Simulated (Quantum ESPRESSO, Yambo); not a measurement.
An input for Yambo 5.3.0 (BP (P6_3mc)):

```
optics
bss
bse
em1s
dipoles
rim_cut
RandQpts= 1000000
RandGvec= 1 RL
Chimod= "HARTREE"
BSKmod= "HARTREE"
BSEmod= "resonant"
BSSmod= "h"
BSENGexx= 30 Ry
BSENGBlk= 6 Ry
% BSEQptR
 1 | 1 |
%
% BSEBands
 3 | 14 |
%
% BEnRange
 0 | 9 | eV
%
% BDmRange
 0.1 | 0.1 | eV
%
BEnSteps= 181
% BLongDir
 1 | 0 | 0 |
%
% BndsRnXs
 1 | 39 |
%
NGsBlkXs= 6 Ry
% LongDrXs
 1 | 1 | 1 |
%
% KfnQP_E
 0.825 | 1.0 | 1.0 |
%
BSHayTrs= -0.02
```

```sh
OMP_NUM_THREADS=1 mpirun -n 4 yambo -F bse10.in -J bse10,bse3_W -C bse10 > bse10.log
```

The stored states that it reads are on a 6×6×4 mesh. Symmetry: P6_3mc, No. 186, hexagonal system. Conventional cell: a = 3.188 Å, b = 3.188 Å, c = 5.290 Å, α = 90.00°, β = 90.00°, γ = 120.00°. B has 4 P at 1.96 to 1.98 Å nearest. Nearest to P lie 4 B at 1.96 to 1.98 Å. Farther neighbours are not listed.

Estimate wall time and host memory on 4 MPI ranks of Arm Neoverse V1, shared host.

It took 20 s; on shared hardware allow 10 s to 40 s. Peak host memory was 1.4 GiB.

The kernel grows as the square of the matrix size, and full diagonalisation as its cube.

[Paths, hosts, dates, memory and timing lines, banners, echoed tables and standing remarks are left out of the program output.]

[Logs are printed without paths, hosts, clocks, repeated set-up lines and the standing remarks that a program may print on its own settings, such as how far it seeks lower states.]

[Runs of the session that timed out or met a known fault of the program may be left out.]

[Hosts, paths, dates, database ids (printed as entryN), source tags and the programs' standing remarks are cut or masked in the printed files.]

[This study's Quantum ESPRESSO runs used version 7.5.]
